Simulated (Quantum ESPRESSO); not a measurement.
**CrB2: which magnetic order is lowest**

Does CrB2 prefer parallel or opposed moments, or none?

Program: Quantum ESPRESSO 7.5. Level of theory: PBE; plane waves with GBRV 1.5 PBE potentials, no spin-orbit coupling. Results are calculated unless marked as measured.

**1. Set-up**

Symmetry: P6/mmm, No. 191, hexagonal system. Conventional cell: a = 2.970 Å, b = 2.970 Å, c = 3.070 Å, α = 90.00°, β = 90.00°, γ = 120.00°. Cr has 12 B at 2.30 Å nearest. B has 3 B at 1.71 Å and 6 Cr at 2.30 Å nearest. Farther neighbours are not listed.

Coordinates:

```cif
data_structure
_symmetry_space_group_name_H-M 'P6/mmm'
_symmetry_Int_Tables_number 191
_cell_length_a 2.9700
_cell_length_b 2.9700
_cell_length_c 3.0700
_cell_angle_alpha 90.000
_cell_angle_beta 90.000
_cell_angle_gamma 120.000
_cell_volume 23.45
loop_
_atom_site_label
_atom_site_type_symbol
_atom_site_symmetry_multiplicity
_atom_site_Wyckoff_symbol
_atom_site_fract_x
_atom_site_fract_y
_atom_site_fract_z
_atom_site_occupancy
Cr1 Cr 1 a 0.00000 0.00000 0.00000 1
B1 B 2 d 0.33333 0.66667 0.50000 1
```

The cell comes from the Crystallography Open Database.

**2. Run 1 (ferro +)**

The signs are those of the starting moments on the seeded atoms, the atoms that are given a moment.

ASE passes magmoms on as starting_magnetization. pw.x reads values of 1 or more as Bohr magnetons; where all are smaller, it reads them as fractions of the valence charge.

Input file pw.py:

```python
from ase import Atoms
from ase.calculators.espresso import Espresso, EspressoProfile

atoms = Atoms(['Cr', 'B', 'B'],
    cell=[[2.97, 0.0, 0.0],
         [-1.485, 2.57209545, 0.0],
         [0.0, 0.0, 3.07]],
    scaled_positions=[[0.0, 0.0, 0.0],
         [0.33333333, 0.66666667, 0.5],
         [0.66666667, 0.33333333, 0.5]],
    pbc=True,
    magmoms=[2.5, 0.0, 0.0])
input_data = {
    'control': {'calculation': 'scf', 'prefix': 'pwscf', 'outdir': './tmp', 'disk_io': 'nowf', 'tprnfor': True, 'tstress': True},
    'system': {'ecutwfc': 40.0, 'ecutrho': 280.0, 'nbnd': 18, 'occupations': 'smearing', 'smearing': 'fd', 'degauss': 0.00734986, 'nspin': 2},
    'electrons': {'conv_thr': 6e-09, 'electron_maxstep': 150, 'mixing_beta': 0.3},
}
atoms.calc = Espresso(
    profile=EspressoProfile(command='mpirun -n 2 pw.x -nk 2', pseudo_dir='pseudo'),
    pseudopotentials={'Cr': 'cr_pbe_v1.5.uspp.F.UPF', 'B': 'b_pbe_v1.4.uspp.F.UPF'},
    input_data=input_data,
    kpts=(10, 10, 10),
    koffset=(0, 0, 0))
energy = atoms.get_potential_energy(force_consistent=True)
print(f'free energy: {energy:.6f} eV')
print('site moments (muB):', atoms.get_magnetic_moments().round(3))
```

Input file espresso.pwi:

```
&CONTROL
   calculation      = 'scf'
   tstress          = .true.
   tprnfor          = .true.
   outdir           = './tmp'
   prefix           = 'pwscf'
   disk_io          = 'nowf'
   pseudo_dir       = 'pseudo'
/
&SYSTEM
   nbnd             = 18
   ecutwfc          = 40.0
   ecutrho          = 280.0
   occupations      = 'smearing'
   degauss          = 0.00734986
   smearing         = 'fd'
   nspin            = 2
   starting_magnetization(1) = 2.5
   starting_magnetization(2) = 0.0
   ntyp             = 2
   nat              = 3
   ibrav            = 0
/
&ELECTRONS
   electron_maxstep = 150
   conv_thr         = 6e-09
   mixing_beta      = 0.3
/
&IONS
/
&CELL
/
&FCP
/
&RISM
/
ATOMIC_SPECIES
Cr  51.9961 cr_pbe_v1.5.uspp.F.UPF
B  10.81 b_pbe_v1.4.uspp.F.UPF

K_POINTS automatic
10 10 10  0 0 0

CELL_PARAMETERS angstrom
2.97000000000000 0.00000000000000 0.00000000000000
-1.48500000000000 2.57209545000000 0.00000000000000
0.00000000000000 0.00000000000000 3.07000000000000

ATOMIC_POSITIONS angstrom
Cr  0.0000000000 0.0000000000 0.0000000000  
B  -0.0000000149 1.7147303086 1.5350000000  
B  1.4850000149 0.8573651414 1.5350000000
```

On the command line:

```bash
> OMP_NUM_THREADS=1 python3 pw.py > pw.log
```

Log:

```text
free energy: -2562.737368 eV
site moments (muB): [ 1.224 -0.014 -0.014]

--- espresso.pwo ---
Program PWSCF v.7.5 starts

Warning: card &CELL ignored
Warning: card &FCP ignored
Warning: card &RISM ignored

     Message from routine setup:
     using ibrav=0 with symmetry is DISCOURAGED, use correct ibrav instead

     K-points division:     npool     =       2
     Subspace diagonalization in iterative solution of the eigenvalue problem:

     G-vector sticks info
     --------------------
     sticks:   dense  smooth     PW     G-vecs:    dense   smooth      PW
     Sum         595     349    109                12505     5399    1009

     Using Slab Decomposition

     bravais-lattice index     =            0
     lattice parameter (alat)  =       5.6125  a.u.
     unit-cell volume          =     158.2627 (a.u.)^3
     number of atoms/cell      =            3
     number of atomic types    =            2
     number of electrons       =        20.00
     number of Kohn-Sham states=           18
     kinetic-energy cutoff     =      40.0000  Ry
     charge density cutoff     =     280.0000  Ry
     scf convergence threshold =      6.0E-09
     mixing beta               =       0.3000
     number of iterations used =            8  plain     mixing
     Exchange-correlation=  SLA  PW   PBX  PBC
                           (   1   4   3   4   0   0   0)

     celldm(1)=   5.612487  celldm(2)=   0.000000  celldm(3)=   0.000000
     celldm(4)=   0.000000  celldm(5)=   0.000000  celldm(6)=   0.000000

     crystal axes: (cart. coord. in units of alat)
               a(1) = (   1.000000   0.000000   0.000000 )
               a(2) = (  -0.500000   0.866025   0.000000 )
               a(3) = (   0.000000   0.000000   1.033670 )

     reciprocal axes: (cart. coord. in units 2 pi/alat)
               b(1) = (  1.000000  0.577350 -0.000000 )
               b(2) = (  0.000000  1.154701  0.000000 )
               b(3) = (  0.000000 -0.000000  0.967427 )

     PseudoPot. # 1 for Cr read from file:
     cr_pbe_v1.5.uspp.F.UPF
     Pseudo is Ultrasoft + core correction, Zval = 14.0
     Generated by new atomic code, or converted to UPF format
     Using radial grid of  857 points,  6 beta functions with:
                l(1) =   0
                l(2) =   0
                l(3) =   1
                l(4) =   1
                l(5) =   2
                l(6) =   2
     Q(r) pseudized with  8 coefficients,  rinner =    0.950   0.950   0.950
                                                       0.950   0.950

     PseudoPot. # 2 for B  read from file:
     b_pbe_v1.4.uspp.F.UPF
     Pseudo is Ultrasoft + core correction, Zval =  3.0
     Generated by new atomic code, or converted to UPF format
     Using radial grid of  781 points,  4 beta functions with:
                l(1) =   0
                l(2) =   0
                l(3) =   1
                l(4) =   1
     Q(r) pseudized with  8 coefficients,  rinner =    1.100   1.100   1.100

     atomic species   valence    mass     pseudopotential
     Cr               14.00    51.99610     Cr( 1.00)
     B                 3.00    10.81000     B ( 1.00)

     Starting magnetic structure
     atomic species   magnetization
     Cr              0.179
     B               0.000

     24 Sym. Ops., with inversion, found

   Cartesian axes

     site n.     atom                  positions (alat units)
         1        Cr     tau(   1) = (   0.0000000   0.0000000   0.0000000  )
         2        B      tau(   2) = (  -0.0000000   0.5773503   0.5168350  )
         3        B      tau(   3) = (   0.5000000   0.2886751   0.5168350  )

     number of k points=    84  Fermi-Dirac smearing, width (Ry)=  0.0073
                       cart. coord. in units 2pi/alat
        k(    1) = (   0.0000000   0.0000000   0.0000000), wk =   0.0010000
        k(    2) = (   0.0000000   0.0000000   0.0967427), wk =   0.0020000
        k(    3) = (   0.0000000   0.0000000   0.1934853), wk =   0.0020000
        k(    4) = (   0.0000000   0.0000000   0.2902280), wk =   0.0020000
        k(    5) = (   0.0000000   0.0000000   0.3869707), wk =   0.0020000
        [... 79 further k-points ...]

     Dense  grid:    12505 G-vectors     FFT dimensions: (  30,  30,  32)

     Smooth grid:     5399 G-vectors     FFT dimensions: (  24,  24,  24)

     Check: negative core charge=   -0.000006
     Generating pointlists ...
     new r_m :   0.3196 (alat units)  1.7940 (a.u.) for type    1
     new r_m :   0.2382 (alat units)  1.3367 (a.u.) for type    2

     Initial potential from superposition of free atoms

     starting charge      18.9994, renormalised to      20.0000

     negative rho (up, down):  1.080E-03 7.475E-04
     Starting wfcs are   18 randomized atomic wfcs

     Self-consistent Calculation

     iteration #  1     ecut=    40.00 Ry     beta= 0.30
     Davidson diagonalization with overlap
     ethr =  1.00E-02,  avg # of iterations =  4.1

     negative rho (up, down):  1.212E-03 1.104E-03

     total energy              =    -187.23999551 Ry
     estimated scf accuracy    <       3.93166556 Ry

     total magnetization       =     0.69 Bohr mag/cell
     absolute magnetization    =     0.77 Bohr mag/cell

     iteration #  2     ecut=    40.00 Ry     beta= 0.30
     Davidson diagonalization with overlap
     ethr =  1.00E-02,  avg # of iterations =  2.3

     negative rho (up, down):  8.698E-04 1.079E-03

     total energy              =    -188.03028460 Ry
     estimated scf accuracy    <       2.00434728 Ry

     total magnetization       =     1.57 Bohr mag/cell
     absolute magnetization    =     1.89 Bohr mag/cell

     iteration #  3     ecut=    40.00 Ry     beta= 0.30
     Davidson diagonalization with overlap
     ethr =  1.00E-02,  avg # of iterations =  1.0

     negative rho (up, down):  6.209E-04 1.275E-03

     total energy              =    -188.34576297 Ry
     estimated scf accuracy    <       0.04767143 Ry

     total magnetization       =     1.53 Bohr mag/cell
     absolute magnetization    =     1.65 Bohr mag/cell

     [... further iterations left out ...]

     iteration # 11     ecut=    40.00 Ry     beta= 0.30
     Davidson diagonalization with overlap
     ethr =  8.61E-08,  avg # of iterations =  1.8

     negative rho (up, down):  2.879E-04 1.440E-03

     total energy              =    -188.35773168 Ry
     estimated scf accuracy    <       0.00000586 Ry

     total magnetization       =     1.30 Bohr mag/cell
     absolute magnetization    =     1.40 Bohr mag/cell

     iteration # 12     ecut=    40.00 Ry     beta= 0.30
     Davidson diagonalization with overlap
     ethr =  2.93E-08,  avg # of iterations =  1.7

     negative rho (up, down):  2.867E-04 1.441E-03

     total energy              =    -188.35773876 Ry
     estimated scf accuracy    <       0.00000003 Ry

     total magnetization       =     1.28 Bohr mag/cell
     absolute magnetization    =     1.39 Bohr mag/cell

     iteration # 13     ecut=    40.00 Ry     beta= 0.30
     Davidson diagonalization with overlap
     ethr =  1.48E-10,  avg # of iterations =  3.0

     negative rho (up, down):  2.864E-04 1.442E-03

     total energy              =    -188.35773885 Ry
     estimated scf accuracy    <       0.00000001 Ry

     total magnetization       =     1.29 Bohr mag/cell
     absolute magnetization    =     1.39 Bohr mag/cell

     iteration # 14     ecut=    40.00 Ry     beta= 0.30
     Davidson diagonalization with overlap
     ethr =  5.99E-11,  avg # of iterations =  2.0

     negative rho (up, down):  2.863E-04 1.442E-03

     Magnetic moment per site  (integrated on atomic sphere of radius R)
     atom   1 (R=0.320)  charge= 11.8108  magn=  1.2236
     atom   2 (R=0.238)  charge=  1.3351  magn= -0.0145
     atom   3 (R=0.238)  charge=  1.3351  magn= -0.0145

     End of self-consistent calculation

     Number of k-points >= 100: set verbosity='high' to print the bands.

     the Fermi energy is    16.4723 ev

!    total energy              =    -188.35773887 Ry
     estimated scf accuracy    <          2.5E-09 Ry
     smearing contrib. (-TS)   =      -0.00497061 Ry
     internal energy E=F+TS    =    -188.35276826 Ry

     The total energy is F=E-TS. E is the sum of the following terms:
     one-electron contribution =     -69.31014200 Ry
     hartree contribution      =      45.93187162 Ry
     xc contribution           =     -28.60851391 Ry
     ewald contribution        =    -136.36598397 Ry

     total magnetization       =     1.29 Bohr mag/cell
     absolute magnetization    =     1.39 Bohr mag/cell

     convergence has been achieved in  14 iterations

     negative rho (up, down):  2.863E-04 1.442E-03

     Forces acting on atoms (cartesian axes, Ry/au):

     atom    1 type  1   force =     0.00000000    0.00000000   -0.00000000
     atom    2 type  2   force =     0.00000000   -0.00000000    0.00000000
     atom    3 type  2   force =    -0.00000000    0.00000000    0.00000000

     Total force =     0.000000     Total SCF correction =     0.000000

     Computing stress (Cartesian axis) and pressure

     negative rho (up, down):  2.863E-04 1.442E-03
          total   stress  (Ry/bohr**3)                   (kbar)     P=      -40.40
  -0.00020343  -0.00000000   0.00000000          -29.93       -0.00        0.00
   0.00000000  -0.00020343   0.00000000            0.00      -29.93        0.00
   0.00000000   0.00000000  -0.00041695            0.00        0.00      -61.33

=------------------------------------------------------------------------------=
   JOB DONE.
=------------------------------------------------------------------------------=
```

Run time: 20 s. Hardware: 2 MPI ranks of Arm Neoverse V2, shared host; peak memory 0.25 GiB; 39 s of CPU time.

Spin moment in the atom's sphere by atom:

| atom | spin moment in the atom's sphere (μB) |
| --- | --- |
| Cr1 | 1.22 |
| B2 | -0.01 |
| B3 | -0.01 |

This step gave:

| Item | Value |
| --- | --- |
| smearing term TS | 0.06763 eV |
| pressure | -4.040 GPa |
| magnetization | 1.286 μB |
| absolute magnetization | 1.388 μB |
| final state | ferromagnetic |

[end of part 1 of 2]

[Logs and program files are shortened in this print: banners, set-up blocks, solver, clock and traceback lines can be left out without a mark of their own.]

[Logs are printed without paths, hosts, clocks, repeated set-up lines and the standing remarks that a program may print on its own settings, such as how far it seeks lower states.]

[Hosts, paths, dates, database ids (printed as entryN), source tags and the programs' standing remarks are cut or masked in the printed files.]

[Where a cell is said to come from a database of computed structures, the database is the Materials Project.]
